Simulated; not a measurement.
# The complex Cl_O-B_Sn in SnO2 (P4_2/mnm) at charge +1

Aim: the structure, spin and electronic states of Cl_O-B_Sn in SnO2 (P4_2/mnm) with charge +1. The model is a cell of 72 host atoms with 1 O and 1 Sn taken out and 1 Cl and 1 B put in.

Main program and level: unnamed code; plane-wave PAW DFT, r2SCAN; relaxation and single points of a defect supercell at fixed charge in a uniform background.

### 1. The structure

The cell holds 72 atoms: 23 Sn, 47 O, 1 B and 1 Cl. Cell: a = 9.516 Å, b = 9.516 Å, c = 9.602 Å, α = 90.0°, β = 90.0°, γ = 90.0°. It derives from SnO2 (space group P4_2/mnm). Nearest the centre at fractional (0.326, 0.674, 0.500): B25 at 1.03 Å, Cl28 at 1.03 Å, O30 at 2.31 Å, O29 at 2.31 Å, O35 at 2.31 Å, O36 at 2.31 Å, Sn62 at 2.83 Å, Sn68 at 2.83 Å. The cell carries charge +1.

The host's dielectric constants go in as inputs: (4.60, 4.60, 4.91) for the electrons alone, (13.48, 13.48, 10.42) with the ions, from a response run on this crystal (DFPT, PBEsol) at that run's own cell.

The cell's shortest repeat is 9.5 Å.

Spin is on, and the cell's moment is fixed at 1 μB.

### 2. Relaxation, r2SCAN

Random displacements of about 0.05 Å break the site symmetry at the start, so that the relaxation can reach a distorted minimum if there is one. Forces are taken at one point at (¼, ¼, ¼). The cell holds 1 electron fewer than the neutral one, with a uniform background that keeps it neutral on the whole. The electron count is odd, so at least one spin is unpaired; this run locks the moment at 1 μB.

The input, qp1_M1.relax/input.yaml:

```yaml
crystal:
  lattice:
    - [9.51550307, 0.0, 0.0]
    - [0.0, 9.51550307, 0.0]
    - [0.0, 0.0, 9.60204439]
  atoms:
    - { symbol: Sn, position: [0.25, 0.25, 0.16666667] }
    - { symbol: Sn, position: [0.0, 0.0, 0.0] }
    - { symbol: O, position: [0.09702862, 0.40297138, 0.16666667] }
    - { symbol: O, position: [0.40297138, 0.09702862, 0.16666667] }
    - { symbol: O, position: [0.15297138, 0.15297138, 0.0] }
    - { symbol: O, position: [0.34702862, 0.34702862, 0.0] }
    - { symbol: Sn, position: [0.25, 0.25, 0.5] }
    - { symbol: Sn, position: [0.0, 0.0, 0.33333333] }
    - { symbol: O, position: [0.09702862, 0.40297138, 0.5] }
    - { symbol: O, position: [0.40297138, 0.09702862, 0.5] }
    - { symbol: O, position: [0.15297138, 0.15297138, 0.33333333] }
    - { symbol: O, position: [0.34702862, 0.34702862, 0.33333333] }
    - { symbol: Sn, position: [0.25, 0.25, 0.83333333] }
    - { symbol: Sn, position: [0.0, 0.0, 0.66666667] }
    - { symbol: O, position: [0.09702862, 0.40297138, 0.83333333] }
    - { symbol: O, position: [0.40297138, 0.09702862, 0.83333333] }
    - { symbol: O, position: [0.15297138, 0.15297138, 0.66666667] }
    - { symbol: O, position: [0.34702862, 0.34702862, 0.66666667] }
    - { symbol: Sn, position: [0.25, 0.75, 0.16666667] }
    - { symbol: Sn, position: [0.0, 0.5, 0.0] }
    - { symbol: O, position: [0.09702862, 0.90297138, 0.16666667] }
    - { symbol: O, position: [0.40297138, 0.59702862, 0.16666667] }
    - { symbol: O, position: [0.15297138, 0.65297138, 0.0] }
    - { symbol: O, position: [0.34702862, 0.84702862, 0.0] }
    - { symbol: B, position: [0.25, 0.75, 0.5] }
    - { symbol: Sn, position: [0.0, 0.5, 0.33333333] }
    - { symbol: O, position: [0.09702862, 0.90297138, 0.5] }
    - { symbol: Cl, position: [0.40297138, 0.59702862, 0.5] }
    - { symbol: O, position: [0.15297138, 0.65297138, 0.33333333] }
    - { symbol: O, position: [0.34702862, 0.84702862, 0.33333333] }
    - { symbol: Sn, position: [0.25, 0.75, 0.83333333] }
    - { symbol: Sn, position: [0.0, 0.5, 0.66666667] }
    - { symbol: O, position: [0.09702862, 0.90297138, 0.83333333] }
    - { symbol: O, position: [0.40297138, 0.59702862, 0.83333333] }
    - { symbol: O, position: [0.15297138, 0.65297138, 0.66666667] }
    - { symbol: O, position: [0.34702862, 0.84702862, 0.66666667] }
    - { symbol: Sn, position: [0.75, 0.25, 0.16666667] }
    - { symbol: Sn, position: [0.5, 0.0, 0.0] }
    - { symbol: O, position: [0.59702862, 0.40297138, 0.16666667] }
    - { symbol: O, position: [0.90297138, 0.09702862, 0.16666667] }
    - { symbol: O, position: [0.65297138, 0.15297138, 0.0] }
    - { symbol: O, position: [0.84702862, 0.34702862, 0.0] }
    - { symbol: Sn, position: [0.75, 0.25, 0.5] }
    - { symbol: Sn, position: [0.5, 0.0, 0.33333333] }
    - { symbol: O, position: [0.59702862, 0.40297138, 0.5] }
    - { symbol: O, position: [0.90297138, 0.09702862, 0.5] }
    - { symbol: O, position: [0.65297138, 0.15297138, 0.33333333] }
    - { symbol: O, position: [0.84702862, 0.34702862, 0.33333333] }
    - { symbol: Sn, position: [0.75, 0.25, 0.83333333] }
    - { symbol: Sn, position: [0.5, 0.0, 0.66666667] }
    - { symbol: O, position: [0.59702862, 0.40297138, 0.83333333] }
    - { symbol: O, position: [0.90297138, 0.09702862, 0.83333333] }
    - { symbol: O, position: [0.65297138, 0.15297138, 0.66666667] }
    - { symbol: O, position: [0.84702862, 0.34702862, 0.66666667] }
    - { symbol: Sn, position: [0.75, 0.75, 0.16666667] }
    - { symbol: Sn, position: [0.5, 0.5, 0.0] }
    - { symbol: O, position: [0.59702862, 0.90297138, 0.16666667] }
    - { symbol: O, position: [0.90297138, 0.59702862, 0.16666667] }
    - { symbol: O, position: [0.65297138, 0.65297138, 0.0] }
    - { symbol: O, position: [0.84702862, 0.84702862, 0.0] }
    - { symbol: Sn, position: [0.75, 0.75, 0.5] }
    - { symbol: Sn, position: [0.5, 0.5, 0.33333333] }
    - { symbol: O, position: [0.59702862, 0.90297138, 0.5] }
    - { symbol: O, position: [0.90297138, 0.59702862, 0.5] }
    - { symbol: O, position: [0.65297138, 0.65297138, 0.33333333] }
    - { symbol: O, position: [0.84702862, 0.84702862, 0.33333333] }
    - { symbol: Sn, position: [0.75, 0.75, 0.83333333] }
    - { symbol: Sn, position: [0.5, 0.5, 0.66666667] }
    - { symbol: O, position: [0.59702862, 0.90297138, 0.83333333] }
    - { symbol: O, position: [0.90297138, 0.59702862, 0.83333333] }
    - { symbol: O, position: [0.65297138, 0.65297138, 0.66666667] }
    - { symbol: O, position: [0.84702862, 0.84702862, 0.66666667] }
  host:
    repeats: [2, 2, 3]
    atoms:
      - { symbol: Sn, position: [0.5, 0.5, 0.5] }
      - { symbol: Sn, position: [0.0, 0.0, 0.0] }
      - { symbol: O, position: [0.19405723, 0.80594277, 0.5] }
      - { symbol: O, position: [0.80594277, 0.19405723, 0.5] }
      - { symbol: O, position: [0.30594277, 0.30594277, 0.0] }
      - { symbol: O, position: [0.69405723, 0.69405723, 0.0] }
total_charge: 1
basis:
  ecutwfc: 500
  xc_grid: 2
hamiltonian:
  xc: r2scan
  pseudopotentials: { kind: paw, paw: { folder: soft_1 } }
kpoints:
  mp_grid: { grid: [1, 1, 1], shift: [0.25, 0.25, 0.25] }
magnetization:
  spin_polarized: true
  initial_magnetization: 1
  spin_locking: { lock_magnetization: hard }
scf:
  occupations: { method: fixed }
  max_iter: 80
output:
  forces: true
  charged_corrections:
    epsilon: [4.6, 4.6, 4.91]
    static_epsilon: [13.48, 13.48, 10.42]
    defect_position: [0.326486, 0.673514, 0.5]
relax:
  f_tol: 0.02
  max_steps: 80
  random_displacement: { amplitude: 0.05, seed: 9151 }
checkpoint:
  write: "../qp1_M1.relax.run"
  compress: false
  write_wavefunctions: true
  write_every: 100000
```

The run is started by

```console
$ dft run input.yaml --threads 4 --pin off --max-ram 15073MiB --backend cpu --events-out ev --progress --plain --runs-dir out
```

Numbers of over 12 decimals in the logs are rounded to 6 here.

What it wrote:

```text
[... repeated set-up lines and file paths are left out, and long positions are rounded to six places ...]
Warning: This run holds its total moment fixed (magnetization.spin_locking.lock_magnetization: hard) and mixes its density by anderson or broyden (scf.mixing.algorithm, typed or taken by auto). [...]
Engine: dft, aarch64-unknown-linux-gnu
Pseudopotentials: kind: paw
Pseudopotential: Sn, paw, valence charge 14, recommended cutoff 500 eV (meta_gga), soft_1/Sn.paw
Pseudopotential: O, paw, valence charge 6, recommended cutoff 500 eV (meta_gga), soft_1/O.paw
Pseudopotential: B, paw, valence charge 3, recommended cutoff 500 eV (meta_gga), soft_1/B.paw
Pseudopotential: Cl, paw, valence charge 7, recommended cutoff 500 eV (meta_gga), soft_1/Cl.paw
Functional definition: r2SCAN
  parameter k0 = 0.174
  parameter k1 = 0.065
  parameter a1 = 4.9479
  exchange = r2scan_x(k0 = k0, k1 = k1, a1 = a1)
  correlation = r2scan_c
Crystal: 72 atoms, lattice volume = 869.415 Å³
Basis set: ecut = 500 eV, 22119 PW (Γ), exchange–correlation on 144×144×144 points (8 copies of the dense FFT grid, shifted against one another)
Bands: 379, of which v1, the nominal top of the filled ones, is band 307 counted from 1 (306 counted from 0)
Symmetry: 1 space group operations
k-points: 1
Non-local potential: Sn, projectors of the file, l = 0: 2, l = 1: 2, l = 2: 2, l = 3: 1
Non-local potential: O, projectors of the file, l = 0: 2, l = 1: 2, l = 2: 1
Non-local potential: B, projectors of the file, l = 0: 2, l = 1: 2, l = 2: 1
Non-local potential: Cl, projectors of the file, l = 0: 2, l = 1: 2, l = 2: 1
PAW form: soft (Blöchl's): semilocal exchange-correlation on the pseudo side does not see the compensation charge
PAW frozen core: Sn, regenerated for the run's functional (the file was generated under x = pbe(κ = 0.804, μ = 0.219515), c = pbe(β = 0.066725))
PAW frozen core: O, regenerated for the run's functional (the file was generated under x = pbe(κ = 0.804, μ = 0.219515), c = pbe(β = 0.066725))
PAW frozen core: B, regenerated for the run's functional (the file was generated under x = pbe(κ = 0.804, μ = 0.219515), c = pbe(β = 0.066725))
PAW frozen core: Cl, regenerated for the run's functional (the file was generated under x = pbe(κ = 0.804, μ = 0.219515), c = pbe(β = 0.066725))
PAW one-centre angular grid: Sn, 590 points (default); XC on 160 Gauss nodes
PAW one-centre angular grid: O, 302 points (default); XC on 160 Gauss nodes
PAW one-centre angular grid: B, 302 points (default); XC on 223 of its mesh's 2233 points in the sphere
PAW one-centre angular grid: Cl, 302 points (default); XC on 160 Gauss nodes
Initial density: superposition of atomic densities (chi_scale 0.1, normalization cell, long waves kept (reshape's long-wave potential 0.24 eV rms))
Starting moments: Σ|m| = 1 μB on 72 of 72 sites
Initial wavefunctions: pseudopotential atomic-orbital guess
Functional: x = r2scan, c = r2scan; τ floored in thin density (d = 2e-4 eV/Å³)
SCF iter   1: F=—  HF=-166867.856108 eV  |F-HF|=—  |Δ(HF+E_count)|=         —  Δρ=4.41e-2 (↑4.31e-2 ↓4.41e-2)  dr2=6.07e1  dr2_τ=1.54e0  dr2_m=2.50e-1  M=1.000 μB ∫|m|=1.083 μB  β_m=1.20  ethr=3.10e-3  ⟨swp⟩=4.0  Hψ=2430  notcnv=0  defer=136
preconditioner: auto → Resta (q_TF=auto, 2.574 Å⁻¹)  ε∞=3.2  [insulator: Δε(μ)=0.182 eV  Ē_g=20.865 eV  n_scr=250 (ndim 8)  ℏωp=31.2 eV  f_vac=0.000  ε∞_Penn≈3.2]
spin=Collinear: Resta preconditioning applied to the charge; magnetization (m = ρ↑ − ρ↓) channel mixes plain (no charge-response kernel on spin).
SCF iter   2: F=—  HF=-166861.315940 eV  |F-HF|=—  |Δ(HF+E_count)|=    6.54e0  Δρ=2.76e-2 (↑2.76e-2 ↓2.73e-2)  dr2=2.11e1  dr2_τ=1.40e-1  dr2_m=2.13e-2  M=1.000 μB ∫|m|=1.174 μB  β_m=1.20  ethr=3.10e-3  ⟨swp⟩=3.5  Hψ=1437  notcnv=0  defer=137  κ⁻¹=1.0e0(r=1)
SCF iter   3: F=—  HF=-166860.878052 eV  |F-HF|=—  |Δ(HF+E_count)|=   4.38e-1  Δρ=1.60e-2 (↑1.43e-2 ↓1.60e-2)  dr2=4.43e0  dr2_τ=6.00e-2  dr2_m=7.90e-2  M=1.000 μB ∫|m|=1.240 μB  β_m=1.20  ethr=3.10e-3  ⟨swp⟩=3.5  Hψ=1179  notcnv=0  defer=141  κ⁻¹=8.4e-2(r=2)
SCF iter   4: F=—  HF=-166860.916488 eV  |F-HF|=—  |Δ(HF+E_count)|=   3.84e-2  Δρ=9.40e-3 (↑9.33e-3 ↓9.40e-3)  dr2=1.48e0  dr2_τ=3.16e-2  dr2_m=4.00e-2  M=1.000 μB ∫|m|=1.202 μB  β_m=1.20  ethr=7.23e-4  ⟨swp⟩=2.0  Hψ=874  notcnv=0  defer=141  κ⁻¹=6.5e-2(r=3)
SCF iter   5: F=—  HF=-166861.094921 eV  |F-HF|=—  |Δ(HF+E_count)|=   1.78e-1  Δρ=5.43e-3 (↑4.54e-3 ↓5.43e-3)  dr2=4.94e-1  dr2_τ=9.80e-3  dr2_m=1.45e-2  M=1.000 μB ∫|m|=1.216 μB  β_m=1.20  ethr=2.41e-4  ⟨swp⟩=2.0  Hψ=628  notcnv=0  defer=141  κ⁻¹=8.0e-3(r=4)
SCF iter   6: F=—  HF=-166861.145942 eV  |F-HF|=—  |Δ(HF+E_count)|=   5.10e-2  Δρ=3.56e-3 (↑1.91e-3 ↓3.56e-3)  dr2=1.78e-1  dr2_τ=5.03e-3  dr2_m=2.20e-2  M=1.000 μB ∫|m|=1.211 μB  β_m=1.20  ethr=8.06e-5  ⟨swp⟩=2.0  Hψ=944  notcnv=0  defer=141  κ⁻¹=4.2e-3(r=5)
SCF iter   7: F=—  HF=-166861.160709 eV  |F-HF|=—  |Δ(HF+E_count)|=   1.48e-2  Δρ=1.06e-3 (↑8.65e-4 ↓1.06e-3)  dr2=2.15e-2  dr2_τ=4.80e-4  dr2_m=6.18e-4  M=1.000 μB ∫|m|=1.214 μB  β_m=1.20  ethr=2.90e-5  ⟨swp⟩=2.5  Hψ=882  notcnv=0  defer=141  κ⁻¹=5.6e-4(r=6)
SCF iter   8: F=—  HF=-166861.167081 eV  |F-HF|=—  |Δ(HF+E_count)|=   6.37e-3  Δρ=5.90e-4 (↑5.25e-4 ↓5.90e-4)  dr2=5.37e-3  dr2_τ=1.48e-4  dr2_m=1.77e-4  M=1.000 μB ∫|m|=1.211 μB  β_m=1.20  ethr=3.50e-6  ⟨swp⟩=2.0  Hψ=944  notcnv=0  defer=141  κ⁻¹=1.0e-4(r=7)
SCF iter   9: F=—  HF=-166861.170155 eV  |F-HF|=—  |Δ(HF+E_count)|=   3.07e-3  Δρ=3.21e-4 (↑3.13e-4 ↓3.21e-4)  dr2=1.55e-3  dr2_τ=4.42e-5  dr2_m=1.04e-5  M=1.000 μB ∫|m|=1.209 μB  β_m=1.20  ethr=8.76e-7  ⟨swp⟩=2.5  Hψ=1067  notcnv=0  defer=141  κ⁻¹=4.1e-5(r=8)
SCF iter  10: F=—  HF=-166861.171115 eV  |F-HF|=—  |Δ(HF+E_count)|=   9.60e-4  Δρ=1.03e-4 (↑9.58e-5 ↓1.03e-4)  dr2=2.38e-4  dr2_τ=4.14e-6  dr2_m=3.76e-6  M=1.000 μB ∫|m|=1.209 μB  β_m=1.20  ethr=2.53e-7  ⟨swp⟩=3.0  Hψ=1237  notcnv=0  defer=141  κ⁻¹=8.6e-6(r=8)
SCF iter  11: F=—  HF=-166861.171159 eV  |F-HF|=—  |Δ(HF+E_count)|=   4.41e-5  Δρ=4.48e-5 (↑3.80e-5 ↓4.48e-5)  dr2=4.76e-5  dr2_τ=7.07e-7  dr2_m=1.61e-6  M=1.000 μB ∫|m|=1.209 μB  β_m=1.20  ethr=3.88e-8  ⟨swp⟩=2.0  Hψ=911  notcnv=0  defer=141  κ⁻¹=1.7e-5(r=8)
SCF iter  12: F=—  HF=-166861.171168 eV  |F-HF|=—  |Δ(HF+E_count)|=   8.76e-6  Δρ=2.05e-5 (↑1.92e-5 ↓2.05e-5)  dr2=8.86e-6  dr2_τ=2.09e-7  dr2_m=2.43e-7  M=1.000 μB ∫|m|=1.209 μB  β_m=1.20  ethr=1.63e-9  ⟨swp⟩=3.0  Hψ=2584  notcnv=0  κ⁻¹=2.0e-5(r=8)
[...]
SCF iter   1: F=—  HF=-166872.248883 eV  |F-HF|=—  |Δ(HF+E_count)|=         —  Δρ=8.04e-5 (↑6.45e-5 ↓8.04e-5)  dr2=8.47e-5  dr2_τ=1.16e-4  dr2_m=6.67e-6  M=1.000 μB ∫|m|=1.141 μB  β_m=1.20  ethr=1.43e-7  ⟨swp⟩=4.0  Hψ=1685  notcnv=0  defer=141
SCF iter   2: F=—  HF=-166872.250021 eV  |F-HF|=—  |Δ(HF+E_count)|=   1.14e-3  Δρ=4.35e-5 (↑4.35e-5 ↓4.16e-5)  dr2=3.06e-5  dr2_τ=4.15e-7  dr2_m=1.77e-7  M=1.000 μB ∫|m|=1.141 μB  β_m=1.20  ethr=1.38e-8  ⟨swp⟩=2.0  Hψ=1356  notcnv=0  defer=136  κ⁻¹=1.0e0(r=1)
SCF iter   3: F=—  HF=-166872.250020 eV  |F-HF|=—  |Δ(HF+E_count)|=   8.40e-7  Δρ=2.50e-5 (↑2.45e-5 ↓2.50e-5)  dr2=1.01e-5  dr2_τ=1.69e-7  dr2_m=1.38e-8  M=1.000 μB ∫|m|=1.141 μB  β_m=1.20  ethr=5.00e-9  ⟨swp⟩=2.0  Hψ=1147  notcnv=0  defer=136  κ⁻¹=4.6e-2(r=2)
SCF iter   4: F=—  HF=-166872.250022 eV  |F-HF|=—  |Δ(HF+E_count)|=   1.91e-6  Δρ=8.85e-6 (↑8.85e-6 ↓8.56e-6)  dr2=1.54e-6  dr2_τ=2.72e-8  dr2_m=7.99e-9  M=1.000 μB ∫|m|=1.141 μB  β_m=1.20  ethr=1.64e-9  ⟨swp⟩=2.0  Hψ=1235  notcnv=0  defer=136  κ⁻¹=4.7e-3(r=3)
SCF iter   5: F=—  HF=-166872.250023 eV  |F-HF|=—  |Δ(HF+E_count)|=   7.59e-7  Δρ=4.72e-6 (↑4.55e-6 ↓4.72e-6)  dr2=5.66e-7  dr2_τ=6.24e-9  dr2_m=1.82e-9  M=1.000 μB ∫|m|=1.141 μB  β_m=1.20  ethr=2.51e-10  ⟨swp⟩=2.0  Hψ=1155  notcnv=0  defer=136  κ⁻¹=9.9e-4(r=4)
SCF iter   6: F=—  HF=-166872.250023 eV  |F-HF|=—  |Δ(HF+E_count)|=   1.97e-7  Δρ=1.97e-6 (↑1.87e-6 ↓1.97e-6)  dr2=1.00e-7  dr2_τ=1.43e-9  dr2_m=2.51e-9  M=1.000 μB ∫|m|=1.141 μB  β_m=1.20  ethr=9.23e-11  ⟨swp⟩=2.0  Hψ=1147  notcnv=0  defer=136  κ⁻¹=4.4e-4(r=5)
SCF iter   7: F=-166872.250023 eV  HF=-166872.250023 eV  |F-HF|=7.07e-9  |Δ(HF+E_count)|=   1.64e-8  Δρ=7.86e-7 (↑6.73e-7 ↓7.86e-7)  dr2=1.24e-8  dr2_τ=1.93e-10  dr2_m=1.72e-10  M=1.000 μB ∫|m|=1.141 μB  ethr=1.63e-11  ⟨swp⟩=4.0  Hψ=2038  notcnv=0
SCF 17 converged in 7 iterations: F = -166872.250023 eV  dr2 = 1.24e-8
relax step  17: F+E_penalty+E_count = -166872.25002304 eV  Δ(F+E_penalty+E_count) = -1.236e-4 eV  max|allowed force component| = 1.646e-2 eV/Å  Δτ_max = 0.0016 Å  (7 SCF iters, accepted)
NSCF: frozen V_eff on 1 k-points
the band table was solved once a step of the walk had ended and its energy, with any forces and stress, was formed, with the checks that follow a solve (3290 applications of the Hamiltonian). They found nothing against the state; [...]
iter 1 solved again at ethr=2.05e-12 eV; its pass at ethr=3.10e-3 eV (dr2=1.26e-8 eV) is discarded
SCF iter   1: F=—  HF=-166872.250023 eV  |F-HF|=—  |Δ(HF+E_count)|=         —  Δρ=7.86e-7 (↑6.73e-7 ↓7.86e-7)  dr2=1.24e-8  dr2_τ=1.93e-10  dr2_m=1.71e-10  M=1.000 μB ∫|m|=1.141 μB  β_m=1.20  ethr=2.05e-12  ⟨swp⟩=2.5  Hψ=2703  notcnv=0
SCF iter   2: F=-166872.250023 eV  HF=-166872.250023 eV  |F-HF|=6.17e-9  |Δ(HF+E_count)|=   4.83e-9  Δρ=5.77e-7 (↑4.92e-7 ↓5.77e-7)  dr2=5.86e-9  dr2_τ=8.93e-11  dr2_m=6.58e-11  M=1.000 μB ∫|m|=1.141 μB  ethr=2.02e-12  ⟨swp⟩=2.0  Hψ=1379  notcnv=0
SCF 18 converged in 2 iterations: F = -166872.250023 eV  dr2 = 5.86e-9
NSCF: frozen V_eff on 1 k-points
the band table was solved once a step of the walk had ended and its energy, with any forces and stress, was formed, with the checks that follow a solve (2373 applications of the Hamiltonian). They found nothing against the state; [...]
SCF converged after 2 iterations
Stability not checked: this state was not tested for a lower state beside it, because the mixer in use, unlike msr1, does not test its closes by its own steps (another_mixer; see scf.mixing.algorithm and scf.lower_state_search)
Magnetization: 1.0000 μB (307.0000 up, 306.0000 down)
Absolute magnetization: 1.1428 μB (∫|ρ↑−ρ↓|, with the PAW one-centre terms)
Spin contamination: 0.0059 ħ² per cell (⟨S²⟩ above its minimum at these occupations)
Per-site moments (μB) at R_I (Å): [(-0.000128595, 0.842048), (0.000118713, 0.839842), (-9.200583665869805e-5, 0.842048), [... 69 left out ...]
Free energy (F): -166872.250023 eV
Harris-Foulkes:  -166872.250023 eV  (|F-HF|=6.17e-9)
Internal energy: -166872.250023 eV  (E = F + TS)
E sigma→0 (E₀):  -166872.250023 eV
Fermi energy:    9.024404 (↑ 8.987978, ↓ 9.024404) eV
--- Per-component energies (eV) ---
  E_band       = -1965.088169
  E_kinetic    = 12101.868928
  E_local      = -38137.251905  (includes V_loc(G=0)·N_el)
  E_nonlocal   = 5815.689157
  E_hartree    = 17334.950981
  E_xc         = -6093.265926
  E_vxc        = -6877.592568  (∫ρ·V_xc dr)
  E_paw        = -109702.700125  (= ΣΔE_a)
  E_vpaw       = -9967.265119  (= ΣTr[D̂ρ^β])
  E_aug_tail   = 0.014758  (compensation charges beyond the density's cutoff)
  E_vtau       = 429.546411  (kinetic-family band-sum trace: ∫τ·v_τ [+ j·A + Jᵃ·Aᵃ] dr)
  E_ewald      = -48206.812197
  E_core_change = 15.256306  (= ΣΔE_core)
  E_smearing   = -0.000000  (= −TS)
  E_closure    = -0.000000  (closes the sum)
  E_deformation_potential = 17.445057  (in the stress; not in F)
  Σ components = -166872.250023   (vs F -166872.250023, Δ=0.00e0)
--- Forces (eV/Å), atoms counted from 1 ---
  atom   1  Sn    -0.00082011     0.00060833    -0.00092364
  atom   2  Sn     0.00207313    -0.00092335    -0.00288835
  [... 22 atoms left out ...]
  atom  25  B     -0.01171780     0.00727454    -0.01649258
  [... 1 atom left out ...]
  atom  27  O      0.00289988    -0.00161939     0.00846658
  atom  28  Cl     0.00063479     0.00119831    -0.00302922
  atom  29  O      0.00246744     0.00312639    -0.00252889
  atom  30  O      0.00036896    -0.00154501     0.00071411
  [... 3 atoms left out ...]
  atom  34  O      0.00015227    -0.00033255     0.00001947
  atom  35  O     -0.00298125    -0.01002557     0.00460118
  atom  36  O      0.00847405     0.00166986     0.00702930
  [... 25 atoms left out ...]
  atom  62  Sn    -0.00437822    -0.00016004     0.00293822
  [... 5 atoms left out ...]
  atom  68  Sn     0.00155823    -0.00175026     0.00140860
  [... 4 atoms left out ...]
  max |Σ_I F_I| component: 2.10e-3 eV/Å
--- Charged-cell corrections in eV (Makov–Payne, q = +1.000 e, ε = [13.480, 13.480, 10.420]) ---
  F (periodic)     = -166872.250023  (uncorrected; the corrections below are reported, never added to it)
  E_corr1          = +0.171879  (monopole, q²α_M/2ε̄L, of the cell on which ε is isotropic)
  F Makov-Payne    = -166872.078144  (F + E_corr1; no measured alignment; for a localised charge, not one spread in a band: unchecked)
  no potential alignment in this run, which stands beside a crystal: run the host's input off dft write-host-input, and read the two finished runs by dft place-levels (neither reads a slab, a wire or a sheet, whose cell leaves a vacuum)
--- Band table (eV) ---
  k-point 0 ↑: bands = ["-13.0408", "-12.9607", "-12.8936", "-12.8831", [... 371 left out ...] "20.5398", "20.5693", "20.6588", "20.7396"]
  k-point 0 ↓: bands = ["-13.0395", "-12.9581", "-12.8914", "-12.8823", [... 371 left out ...] "20.5493", "20.5849", "20.6663", "20.7480"]
--- Relaxed structure (17 steps of the walk, 15 accepted, 0 SCFs on fresh bases) ---
  F+E_penalty+E_count = -166872.25002304 eV   max|allowed force component| = 1.646e-2 eV/Å
  atoms:
    - { symbol: Sn, position: [0.249851, 0.247931, 0.164546] }
    - { symbol: Sn, position: [0.002546, -0.001248, 0.002302] }
    [... 22 atoms left out ...]
    - { symbol: B, position: [0.192387, 0.806702, 0.593107] }
    [... 1 atom left out ...]
    - { symbol: O, position: [0.106888, 0.893450, 0.516531] }
    - { symbol: Cl, position: [0.381050, 0.625738, 0.488763] }
    - { symbol: O, position: [0.140917, 0.655945, 0.325043] }
    - { symbol: O, position: [0.342567, 0.864239, 0.321527] }
    [... 3 atoms left out ...]
    - { symbol: O, position: [0.403502, 0.595970, 0.827842] }
    - { symbol: O, position: [0.144676, 0.684464, 0.660637] }
    - { symbol: O, position: [0.315557, 0.856044, 0.659973] }
    [... 25 atoms left out ...]
    - { symbol: Sn, position: [0.513446, 0.486955, 0.321469] }
    [... 5 atoms left out ...]
    - { symbol: Sn, position: [0.509337, 0.492728, 0.668887] }
    [... 4 atoms left out ...]
```

Wall time 21 min (4 threads of Arm Neoverse V2, shared host); peak memory 4.4 GiB.

(Continued in part 2 of 2.)

[Logs are printed without paths, hosts, clocks, repeated set-up lines and the standing remarks that a program may print on its own settings, such as how far it seeks lower states.]

[Hosts, paths, dates, database ids (printed as entryN), source tags and the programs' standing remarks are cut or masked in the printed files.]

[A defect's name tells the site on which it was built; relaxed atoms can leave that site.]

[For some hosts the program warned that the k-mesh of the response run may be too coarse for force constants and the static dielectric constant; such warnings are not shown here.]
